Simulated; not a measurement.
# Charge state +1 of Ru_Al in AlN (F-43m)

Aim: the structure, spin and electronic states of Ru_Al in AlN (F-43m) with charge +1. The model is a cell of 54 host atoms with 1 Al taken out and 1 Ru put in.

Program: an electronic-structure code. Level of theory: plane-wave PAW DFT, r2SCAN; relaxation and single points of a defect supercell at fixed charge in a uniform background. Results are calculated unless marked as measured.

## (1) Starting point

The cell holds 54 atoms: 26 Al, 27 N and 1 Ru. Cell: a = 9.269 Å, b = 9.269 Å, c = 9.269 Å, α = 60.0°, β = 60.0°, γ = 60.0°. It derives from AlN (space group F-43m). Nearest the centre at fractional (0.333, 0.667, 0.667): Ru35 at 0.00 Å, N34 at 1.89 Å, N30 at 1.89 Å, N18 at 1.89 Å, N36 at 1.89 Å, Al23 at 3.09 Å, Al31 at 3.09 Å, Al5 at 3.09 Å. The cell carries charge +1.

Structure file:

```xyz
54
Lattice="0.0000 6.5542 6.5542 6.5542 0.0000 6.5542 6.5542 6.5542 0.0000" Properties=species:S:1:pos:R:3 pbc="T T T"
Al    0.0000    0.0000    0.0000
N     1.0924    1.0924    1.0924
Al    2.1847    2.1847    0.0000
N     3.2771    3.2771    1.0924
Al    4.3695    4.3695    0.0000
N     5.4618    5.4618    1.0924
Al    2.1847    0.0000    2.1847
N     3.2771    1.0924    3.2771
Al    4.3695    2.1847    2.1847
N     5.4618    3.2771    3.2771
Al    6.5542    4.3695    2.1847
N     7.6466    5.4618    3.2771
Al    4.3695    0.0000    4.3695
N     5.4618    1.0924    5.4618
Al    6.5542    2.1847    4.3695
N     7.6466    3.2771    5.4618
Al    8.7389    4.3695    4.3695
N     9.8313    5.4618    5.4618
Al    0.0000    2.1847    2.1847
N     1.0924    3.2771    3.2771
Al    2.1847    4.3695    2.1847
N     3.2771    5.4618    3.2771
Al    4.3695    6.5542    2.1847
N     5.4618    7.6466    3.2771
Al    2.1847    2.1847    4.3695
N     3.2771    3.2771    5.4618
Al    4.3695    4.3695    4.3695
N     5.4618    5.4618    5.4618
Al    6.5542    6.5542    4.3695
N     7.6466    7.6466    5.4618
Al    4.3695    2.1847    6.5542
N     5.4618    3.2771    7.6466
Al    6.5542    4.3695    6.5542
N     7.6466    5.4618    7.6466
Ru    8.7389    6.5542    6.5542
N     9.8313    7.6466    7.6466
Al    0.0000    4.3695    4.3695
N     1.0924    5.4618    5.4618
Al    2.1847    6.5542    4.3695
N     3.2771    7.6466    5.4618
Al    4.3695    8.7389    4.3695
N     5.4618    9.8313    5.4618
Al    2.1847    4.3695    6.5542
N     3.2771    5.4618    7.6466
Al    4.3695    6.5542    6.5542
N     5.4618    7.6466    7.6466
Al    6.5542    8.7389    6.5542
N     7.6466    9.8313    7.6466
Al    4.3695    4.3695    8.7389
N     5.4618    5.4618    9.8313
Al    6.5542    6.5542    8.7389
N     7.6466    7.6466    9.8313
Al    8.7389    8.7389    8.7389
N     9.8313    9.8313    9.8313
```

Known beforehand: the electronic dielectric constant, 4.64, and the static one, 8.51, computed on the host (DFPT, PBEsol, on the r2SCAN cell), and a cell off the functional's own equilibrium shifts the ionic part.

The cell's shortest repeat is 9.3 Å.

## (2) Relaxation, r2SCAN

Random displacements of about 0.05 Å break the site symmetry at the start, so that the relaxation can reach a distorted minimum if there is one. Forces are taken at one point at (¼, ¼, ¼). The cell holds 1 electron fewer than the neutral one, with a uniform background that keeps it neutral on the whole.

qp1.relax/input.yaml reads:

```yaml
crystal:
  lattice:
    - [0.0, 6.55418986, 6.55418986]
    - [6.55418986, 0.0, 6.55418986]
    - [6.55418986, 6.55418986, 0.0]
  atoms:
    - { symbol: Al, position: [0.0, 0.0, 0.0] }
    - { symbol: "N", position: [0.08333333, 0.08333333, 0.08333333] }
    - { symbol: Al, position: [0.0, 0.0, 0.33333333] }
    - { symbol: "N", position: [0.08333333, 0.08333333, 0.41666667] }
    - { symbol: Al, position: [0.0, 0.0, 0.66666667] }
    - { symbol: "N", position: [0.08333333, 0.08333333, 0.75] }
    - { symbol: Al, position: [0.0, 0.33333333, 0.0] }
    - { symbol: "N", position: [0.08333333, 0.41666667, 0.08333333] }
    - { symbol: Al, position: [0.0, 0.33333333, 0.33333333] }
    - { symbol: "N", position: [0.08333333, 0.41666667, 0.41666667] }
    - { symbol: Al, position: [0.0, 0.33333333, 0.66666667] }
    - { symbol: "N", position: [0.08333333, 0.41666667, 0.75] }
    - { symbol: Al, position: [0.0, 0.66666667, 0.0] }
    - { symbol: "N", position: [0.08333333, 0.75, 0.08333333] }
    - { symbol: Al, position: [0.0, 0.66666667, 0.33333333] }
    - { symbol: "N", position: [0.08333333, 0.75, 0.41666667] }
    - { symbol: Al, position: [0.0, 0.66666667, 0.66666667] }
    - { symbol: "N", position: [0.08333333, 0.75, 0.75] }
    - { symbol: Al, position: [0.33333333, 0.0, 0.0] }
    - { symbol: "N", position: [0.41666667, 0.08333333, 0.08333333] }
    - { symbol: Al, position: [0.33333333, 0.0, 0.33333333] }
    - { symbol: "N", position: [0.41666667, 0.08333333, 0.41666667] }
    - { symbol: Al, position: [0.33333333, 0.0, 0.66666667] }
    - { symbol: "N", position: [0.41666667, 0.08333333, 0.75] }
    - { symbol: Al, position: [0.33333333, 0.33333333, 0.0] }
    - { symbol: "N", position: [0.41666667, 0.41666667, 0.08333333] }
    - { symbol: Al, position: [0.33333333, 0.33333333, 0.33333333] }
    - { symbol: "N", position: [0.41666667, 0.41666667, 0.41666667] }
    - { symbol: Al, position: [0.33333333, 0.33333333, 0.66666667] }
    - { symbol: "N", position: [0.41666667, 0.41666667, 0.75] }
    - { symbol: Al, position: [0.33333333, 0.66666667, 0.0] }
    - { symbol: "N", position: [0.41666667, 0.75, 0.08333333] }
    - { symbol: Al, position: [0.33333333, 0.66666667, 0.33333333] }
    - { symbol: "N", position: [0.41666667, 0.75, 0.41666667] }
    - { symbol: Ru, position: [0.33333333, 0.66666667, 0.66666667] }
    - { symbol: "N", position: [0.41666667, 0.75, 0.75] }
    - { symbol: Al, position: [0.66666667, 0.0, 0.0] }
    - { symbol: "N", position: [0.75, 0.08333333, 0.08333333] }
    - { symbol: Al, position: [0.66666667, 0.0, 0.33333333] }
    - { symbol: "N", position: [0.75, 0.08333333, 0.41666667] }
    - { symbol: Al, position: [0.66666667, 0.0, 0.66666667] }
    - { symbol: "N", position: [0.75, 0.08333333, 0.75] }
    - { symbol: Al, position: [0.66666667, 0.33333333, 0.0] }
    - { symbol: "N", position: [0.75, 0.41666667, 0.08333333] }
    - { symbol: Al, position: [0.66666667, 0.33333333, 0.33333333] }
    - { symbol: "N", position: [0.75, 0.41666667, 0.41666667] }
    - { symbol: Al, position: [0.66666667, 0.33333333, 0.66666667] }
    - { symbol: "N", position: [0.75, 0.41666667, 0.75] }
    - { symbol: Al, position: [0.66666667, 0.66666667, 0.0] }
    - { symbol: "N", position: [0.75, 0.75, 0.08333333] }
    - { symbol: Al, position: [0.66666667, 0.66666667, 0.33333333] }
    - { symbol: "N", position: [0.75, 0.75, 0.41666667] }
    - { symbol: Al, position: [0.66666667, 0.66666667, 0.66666667] }
    - { symbol: "N", position: [0.75, 0.75, 0.75] }
  host:
    repeats: [3, 3, 3]
    atoms:
      - { symbol: Al, position: [0.0, 0.0, 0.0] }
      - { symbol: "N", position: [0.25, 0.25, 0.25] }
total_charge: 1
basis:
  ecutwfc: 500
  xc_grid: 2
hamiltonian:
  xc: r2scan
  pseudopotentials: { kind: paw, paw: { folder: soft_1 } }
kpoints:
  mp_grid: { grid: [1, 1, 1], shift: [0.25, 0.25, 0.25] }
scf:
  occupations: { method: fixed }
  max_iter: 100
output:
  forces: true
  charged_corrections:
    epsilon: 4.64
    static_epsilon: 8.51
    defect_position: [0.333333, 0.666667, 0.666667]
relax:
  f_tol: 0.02
  max_steps: 80
  random_displacement: { amplitude: 0.05, seed: 7766 }
checkpoint:
  write: "../qp1.relax.run"
  compress: false
  write_wavefunctions: true
  write_every: 100000
```

Launch:

```console
$ dft run input.yaml --threads 4 --pin off --max-ram 7536MiB --backend cpu --events-out ev --progress --plain --runs-dir out
```

Numbers of over 12 decimals in the logs are rounded to 6 here.

What it wrote:

```text
[... repeated set-up lines and file paths are left out, and long positions are rounded to six places ...]
Engine: dft, aarch64-unknown-linux-gnu
Pseudopotentials: kind: paw
Pseudopotential: Al, paw, valence charge 3, recommended cutoff 500 eV (meta_gga), soft_1/Al.paw
Pseudopotential: N, paw, valence charge 5, recommended cutoff 500 eV (meta_gga), soft_1/N.paw
Pseudopotential: Ru, paw, valence charge 16, recommended cutoff 500 eV (meta_gga), soft_1/Ru.paw
Functional definition: r2SCAN
  parameter k0 = 0.174
  parameter k1 = 0.065
  parameter a1 = 4.9479
  exchange = r2scan_x(k0 = k0, k1 = k1, a1 = a1)
  correlation = r2scan_c
Crystal: 54 atoms, lattice volume = 563.102 Å³
Basis set: ecut = 500 eV, 14331 PW (Γ), exchange–correlation on 144×144×144 points (8 copies of the dense FFT grid, shifted against one another)
Bands: 168, of which v1, the nominal top of the filled ones, is band 114 counted from 1 (113 counted from 0)
Symmetry: 1 space group operations
k-points: 1
Non-local potential: Al, projectors of the file, l = 0: 2, l = 1: 2, l = 2: 1
Non-local potential: N, projectors of the file, l = 0: 2, l = 1: 2, l = 2: 1
Non-local potential: Ru, projectors of the file, l = 0: 3, l = 1: 2, l = 2: 2, l = 3: 1
PAW form: soft (Blöchl's): semilocal exchange-correlation on the pseudo side does not see the compensation charge
PAW frozen core: Al, regenerated for the run's functional (the file was generated under x = pbe(κ = 0.804, μ = 0.219515), c = pbe(β = 0.066725))
PAW frozen core: N, regenerated for the run's functional (the file was generated under x = pbe(κ = 0.804, μ = 0.219515), c = pbe(β = 0.066725))
PAW frozen core: Ru, regenerated for the run's functional (the file was generated under x = pbe(κ = 0.804, μ = 0.219515), c = pbe(β = 0.066725))
PAW one-centre angular grid: Al, 302 points (default); XC on 160 Gauss nodes
PAW one-centre angular grid: N, 302 points (default); XC on 160 Gauss nodes
PAW one-centre angular grid: Ru, 590 points (default); XC on 160 Gauss nodes
Initial density: superposition of atomic densities (chi_scale 0.1, normalization cell, long waves kept (reshape's long-wave potential 0.07 eV rms))
Initial wavefunctions: pseudopotential atomic-orbital guess
Functional: x = r2scan, c = r2scan; τ floored in thin density (d = 2e-4 eV/Å³)
SCF iter   1: F=—  HF=-30448.148062 eV  |F-HF|=—  |Δ(HF+E_count)|=         —  Δρ=1.42e-1  dr2=1.38e2  dr2_τ=1.55e1  ethr=3.10e-3  ⟨swp⟩=5.0  Hψ=528  notcnv=0  defer=51
preconditioner: auto → Resta (q_TF=auto, 2.347 Å⁻¹)  ε∞=3.4  [insulator: Δε(μ)=1.334 eV  Ē_g=14.940 eV  n_scr=112 (ndim 8)  ℏωp=23.2 eV  f_vac=0.000  ε∞_Penn≈3.4]
SCF iter   2: F=—  HF=-30414.882953 eV  |F-HF|=—  |Δ(HF+E_count)|=    3.33e1  Δρ=5.18e-2  dr2=1.13e1  dr2_τ=3.62e0  ethr=3.10e-3  ⟨swp⟩=4.0  Hψ=413  notcnv=0  defer=51
SCF iter   3: F=—  HF=-30417.228947 eV  |F-HF|=—  |Δ(HF+E_count)|=    2.35e0  Δρ=2.97e-2  dr2=4.28e0  dr2_τ=4.76e-1  ethr=3.10e-3  ⟨swp⟩=3.0  Hψ=296  notcnv=0  defer=51
SCF iter   4: F=—  HF=-30417.420370 eV  |F-HF|=—  |Δ(HF+E_count)|=   1.91e-1  Δρ=1.52e-2  dr2=1.42e0  dr2_τ=2.23e-1  ethr=1.88e-3  ⟨swp⟩=3.0  Hψ=295  notcnv=0  defer=51
SCF iter   5: F=—  HF=-30417.307660 eV  |F-HF|=—  |Δ(HF+E_count)|=   1.13e-1  Δρ=1.94e-3  dr2=1.24e-2  dr2_τ=1.71e-3  ethr=6.23e-4  ⟨swp⟩=2.0  Hψ=292  notcnv=0  defer=51
SCF iter   6: F=—  HF=-30417.311412 eV  |F-HF|=—  |Δ(HF+E_count)|=   3.75e-3  Δρ=6.33e-4  dr2=2.12e-3  dr2_τ=2.96e-4  ethr=5.44e-6  ⟨swp⟩=2.0  Hψ=206  notcnv=0  defer=52
SCF iter   7: F=—  HF=-30417.311372 eV  |F-HF|=—  |Δ(HF+E_count)|=   3.92e-5  Δρ=1.81e-4  dr2=1.96e-4  dr2_τ=1.78e-5  ethr=9.29e-7  ⟨swp⟩=2.0  Hψ=230  notcnv=0  defer=52
SCF iter   8: F=—  HF=-30417.311372 eV  |F-HF|=—  |Δ(HF+E_count)|=   2.84e-7  Δρ=6.48e-5  dr2=2.51e-5  dr2_τ=3.68e-6  ethr=8.58e-8  ⟨swp⟩=2.0  Hψ=230  notcnv=0  defer=52
SCF iter   9: F=-30417.311367 eV  HF=-30417.311369 eV  |F-HF|=1.58e-6  |Δ(HF+E_count)|=   3.10e-6  Δρ=2.41e-5  dr2=3.30e-6  dr2_τ=3.56e-7  ethr=4.39e-9  ⟨swp⟩=4.0  Hψ=459  notcnv=0
SCF 1 converged in 9 iterations: F = -30417.311367 eV  dr2 = 3.30e-6
  greatest PAW one-centre occupation: 0.999 electrons in one spin orbital (limit 2), on the Ru atom at site 34 (counted from 0), in its partial waves of l = 0
relax step   1: F+E_penalty+E_count = -30417.31136747 eV  Δ(F+E_penalty+E_count) = +0.000e0 eV  max|allowed force component| = 2.232e0 eV/Å  Δτ_max = 0.0000 Å  (9 SCF iters, dr2 threshold 1.00e-5 eV, accepted)
[... the SCF cycles and remarks between the steps are left out from here to the last step ...]
relax step   2: F+E_penalty+E_count = -30418.73685549 eV  Δ(F+E_penalty+E_count) = -1.425e0 eV  max|allowed force component| = 1.144e0 eV/Å  Δτ_max = 0.0684 Å  (6 SCF iters, dr2 threshold 1.00e-4 eV, accepted)
relax step   3: F+E_penalty+E_count = -30419.26150704 eV  Δ(F+E_penalty+E_count) = -5.247e-1 eV  max|allowed force component| = 1.155e-1 eV/Å  Δτ_max = 0.0444 Å  (6 SCF iters, dr2 threshold 8.18e-5 eV, accepted)
relax step   4: F+E_penalty+E_count = -30419.26470432 eV  Δ(F+E_penalty+E_count) = -3.197e-3 eV  max|allowed force component| = 8.053e-2 eV/Å  Δτ_max = 0.0187 Å  (7 SCF iters, dr2 threshold 8.34e-7 eV, accepted)
relax step   5: F+E_penalty+E_count = -30419.26609218 eV  Δ(F+E_penalty+E_count) = -1.388e-3 eV  max|allowed force component| = 2.836e-2 eV/Å  Δτ_max = 0.0063 Å  (6 SCF iters, dr2 threshold 4.05e-7 eV, accepted)
relax step   6: F+E_penalty+E_count = -30419.26546020 eV  Δ(F+E_penalty+E_count) = +6.320e-4 eV  max|allowed force component| = 3.949e-2 eV/Å  Δτ_max = 0.0162 Å  (8 SCF iters, rejected (line search))
SCF iter   1: F=—  HF=-30419.258948 eV  |F-HF|=—  |Δ(HF+E_count)|=         —  Δρ=1.27e-3  dr2=2.45e-3  dr2_τ=1.59e-2  ethr=1.18e-5  ⟨swp⟩=5.0  Hψ=338  notcnv=0  defer=52
SCF iter   2: F=—  HF=-30419.266147 eV  |F-HF|=—  |Δ(HF+E_count)|=   7.20e-3  Δρ=7.09e-4  dr2=7.40e-4  dr2_τ=8.38e-5  ethr=1.07e-6  ⟨swp⟩=2.0  Hψ=292  notcnv=0  defer=52
SCF iter   3: F=—  HF=-30419.266553 eV  |F-HF|=—  |Δ(HF+E_count)|=   4.06e-4  Δρ=1.74e-4  dr2=1.48e-4  dr2_τ=2.94e-5  ethr=3.25e-7  ⟨swp⟩=2.0  Hψ=237  notcnv=0  defer=48
SCF iter   4: F=—  HF=-30419.266514 eV  |F-HF|=—  |Δ(HF+E_count)|=   3.91e-5  Δρ=5.92e-5  dr2=1.17e-5  dr2_τ=1.44e-6  ethr=6.50e-8  ⟨swp⟩=2.0  Hψ=230  notcnv=0  defer=47
SCF iter   5: F=—  HF=-30419.266282 eV  |F-HF|=—  |Δ(HF+E_count)|=   2.32e-4  Δρ=2.35e-5  dr2=2.62e-6  dr2_τ=3.25e-7  ethr=5.12e-9  ⟨swp⟩=2.0  Hψ=235  notcnv=0  defer=47
SCF iter   6: F=—  HF=-30419.266283 eV  |F-HF|=—  |Δ(HF+E_count)|=   5.67e-7  Δρ=1.49e-5  dr2=1.64e-6  dr2_τ=2.22e-7  ethr=1.15e-9  ⟨swp⟩=2.0  Hψ=235  notcnv=0  defer=47
SCF iter   7: F=—  HF=-30419.266283 eV  |F-HF|=—  |Δ(HF+E_count)|=   1.25e-7  Δρ=5.53e-6  dr2=2.09e-7  dr2_τ=3.16e-9  ethr=7.20e-10  ⟨swp⟩=2.0  Hψ=167  notcnv=0  defer=47
SCF iter   8: F=-30419.266283 eV  HF=-30419.266283 eV  |F-HF|=9.38e-9  |Δ(HF+E_count)|=   3.70e-9  Δρ=1.60e-6  dr2=1.57e-8  dr2_τ=9.10e-10  ethr=4.39e-11  ⟨swp⟩=4.0  Hψ=402  notcnv=0
SCF 7 converged in 8 iterations: F = -30419.266283 eV  dr2 = 1.57e-8
relax step   7: F+E_penalty+E_count = -30419.26628275 eV  Δ(F+E_penalty+E_count) = -1.906e-4 eV  max|allowed force component| = 3.381e-3 eV/Å  Δτ_max = 0.0042 Å  (8 SCF iters, accepted)
NSCF: frozen V_eff on 1 k-points
the band table was solved once a step of the walk had ended and its energy, with any forces and stress, was formed, with the checks that follow a solve (959 applications of the Hamiltonian). They found nothing against the state; [...]
iter 1 solved again at ethr=6.90e-12 eV; its pass at ethr=3.10e-3 eV (dr2=1.57e-8 eV) is discarded
SCF iter   1: F=—  HF=-30419.266283 eV  |F-HF|=—  |Δ(HF+E_count)|=         —  Δρ=1.60e-6  dr2=1.57e-8  dr2_τ=9.09e-10  ethr=6.90e-12  ⟨swp⟩=1.0  Hψ=470  notcnv=0
SCF iter   2: F=-30419.266283 eV  HF=-30419.266283 eV  |F-HF|=1.74e-9  |Δ(HF+E_count)|=  5.49e-10  Δρ=7.72e-7  dr2=4.04e-9  dr2_τ=9.97e-10  ethr=6.90e-12  ⟨swp⟩=3.0  Hψ=400  notcnv=0
SCF 8 converged in 2 iterations: F = -30419.266283 eV  dr2 = 4.04e-9
NSCF: frozen V_eff on 1 k-points
the band table was solved once a step of the walk had ended and its energy, with any forces and stress, was formed, with the checks that follow a solve (659 applications of the Hamiltonian). They found nothing against the state; [...]
SCF converged after 2 iterations
Free energy (F): -30419.266283 eV
Harris-Foulkes:  -30419.266283 eV  (|F-HF|=1.74e-9)
Internal energy: -30419.266283 eV  (E = F + TS)
E sigma→0 (E₀):  -30419.266283 eV
Fermi energy:    8.500498 eV
--- Per-component energies (eV) ---
  E_band       = 61.877373
  E_kinetic    = 4684.652003
  E_local      = -8562.725206  (includes V_loc(G=0)·N_el)
  E_nonlocal   = 1583.051702
  E_hartree    = 3250.007623
  E_xc         = -2715.164348
  E_vxc        = -3370.875071  (∫ρ·V_xc dr)
  E_paw        = -19380.015111  (= ΣΔE_a)
  E_vpaw       = -956.371656  (= ΣTr[D̂ρ^β])
  E_aug_tail   = 0.000391  (compensation charges beyond the density's cutoff)
  E_vtau       = 184.132313  (kinetic-family band-sum trace: ∫τ·v_τ [+ j·A + Jᵃ·Aᵃ] dr)
  E_ewald      = -9276.401325
  E_core_change = -2.672012  (= ΣΔE_core)
  E_smearing   = -0.000000  (= −TS)
  E_closure    = 0.000000  (closes the sum)
  E_deformation_potential = 17.497301  (in the stress; not in F)
  Σ components = -30419.266283   (vs F -30419.266283, Δ=0.00e0)
--- Forces (eV/Å), atoms counted from 1 ---
  atom   1  Al    -0.00254330     0.00093443     0.00143400
  atom   2  N     -0.00062451    -0.00060008     0.00013267
  [... 2 atoms left out ...]
  atom   5  Al    -0.00062906     0.00120813     0.00141436
  [... 7 atoms left out ...]
  atom  13  Al    -0.00120005     0.00121905     0.00147072
  [... 4 atoms left out ...]
  atom  18  N      0.00087581    -0.00081177    -0.00012706
  [... 4 atoms left out ...]
  atom  23  Al     0.00081357     0.00141906    -0.00043701
  [... 6 atoms left out ...]
  atom  30  N     -0.00081558    -0.00129491    -0.00118778
  atom  31  Al     0.00029697    -0.00211611     0.00182364
  [... 2 atoms left out ...]
  atom  34  N      0.00058561    -0.00050774    -0.00128850
  atom  35  Ru    -0.00176150    -0.00090091     0.00121503
  atom  36  N      0.00108978    -0.00128276     0.00037026
  [... 16 atoms left out ...]
  atom  53  Al    -0.00068644    -0.00095172    -0.00022931
  [... 1 atom left out ...]
  max |Σ_I F_I| component: 2.24e-2 eV/Å
--- Charged-cell corrections in eV (Makov–Payne, q = +1.000 e, ε = 8.510) ---
  F (periodic)     = -30419.266283  (uncorrected; the corrections below are reported, never added to it)
  E_corr1          = +0.295917  (monopole, q²α_M/2εL)
  F Makov-Payne    = -30418.970366  (F + E_corr1; no measured alignment; for a localised charge, not one spread in a band: unchecked)
  no potential alignment in this run, which stands beside a crystal: run the host's input off dft write-host-input, and read the two finished runs by dft place-levels (neither reads a slab, a wire or a sheet, whose cell leaves a vacuum)
--- Band table (eV) ---
  k-point 0: bands = ["-66.4167", "-35.7346", "-35.7338", "-35.6822", [... 160 left out ...] "18.3054", "18.3700", "18.4068", "18.4070"]
--- Relaxed structure (7 steps of the walk, 6 accepted, 0 SCFs on fresh bases) ---
  F+E_penalty+E_count = -30419.26628275 eV   max|allowed force component| = 3.381e-3 eV/Å
  atoms:
    - { symbol: Al, position: [-0.000805, 0.000548, 0.000866] }
    - { symbol: N, position: [0.083147, 0.083748, 0.084061] }
    [... 2 atoms left out ...]
    - { symbol: Al, position: [-0.002617, 0.006128, 0.665482] }
    [... 7 atoms left out ...]
    - { symbol: Al, position: [-0.002613, 0.665178, 0.006429] }
    [... 4 atoms left out ...]
    - { symbol: N, position: [0.073179, 0.753712, 0.754016] }
    [... 4 atoms left out ...]
    - { symbol: Al, position: [0.331451, 0.004664, 0.665600] }
    [... 6 atoms left out ...]
    - { symbol: N, position: [0.419863, 0.407063, 0.754010] }
    - { symbol: Al, position: [0.331455, 0.665294, 0.004974] }
    [... 2 atoms left out ...]
    - { symbol: N, position: [0.419869, 0.753714, 0.407333] }
    - { symbol: Ru, position: [0.331753, 0.665667, 0.665944] }
    - { symbol: N, position: [0.418762, 0.752608, 0.752927] }
    [... 16 atoms left out ...]
    - { symbol: Al, position: [0.670796, 0.665311, 0.665616] }
    [... 1 atom left out ...]
```

Run time: 67 s. Hardware: 4 threads of Arm Neoverse V1, shared host; peak memory 1.2 GiB; 4.3 min of CPU time.

Relaxation path:

```tsv
step	energy less that of the first step (eV)	largest force component (eV/Å)
1	0.0000	2.2322
2	-1.4255	1.1443
3	-1.9501	0.1155
4	-1.9533	0.0805
5	-1.9547	0.0284
6	-1.9541	0.0395
7	-1.9549	0.0034
```

Relaxation step 6 was tried and not accepted.

The atoms that moved most (Å, from the sites as typed, ahead of the random displacement, the mean shift of all atoms taken out):

```tsv
atom	dx	dy	dz	length
N34	-0.042	-0.041	0.046	0.075
N18	0.046	-0.041	-0.041	0.075
N30	-0.041	0.046	-0.041	0.074
N36	0.032	0.032	0.032	0.055
Al17	-0.019	-0.031	-0.031	0.048
Al33	-0.031	-0.031	-0.019	0.048
Al29	-0.031	-0.019	-0.031	0.048
Al5	0.028	-0.026	0.024	0.045
```

The largest force component ends at 0.0034 eV/Å, within the tolerance of 0.02 eV/Å. The energy fell by 1.95 eV, counted from the randomly displaced start.

Neighbours of Ru35 at the end:

```tsv
atom	distance (Å)
N18	1.957
N30	1.957
N34	1.957
N36	1.975
Al29	3.111
Al17	3.111
Al33	3.111
Al5	3.128
Al13	3.128
Al21	3.128
Al25	3.128
Al47	3.128
Al51	3.128
Al23	3.139
Al31	3.139
Al53	3.139
```

[end of part 1 of 2]

[Logs are printed without paths, hosts, clocks, repeated set-up lines and the standing remarks that a program may print on its own settings, such as how far it seeks lower states.]

[Hosts, paths, dates, database ids (printed as entryN), source tags and the programs' standing remarks are cut or masked in the printed files.]

[A defect's name tells the site on which it was built; relaxed atoms can leave that site.]

[For some hosts the program warned that the k-mesh of the response run may be too coarse for force constants and the static dielectric constant; such warnings are not shown here.]
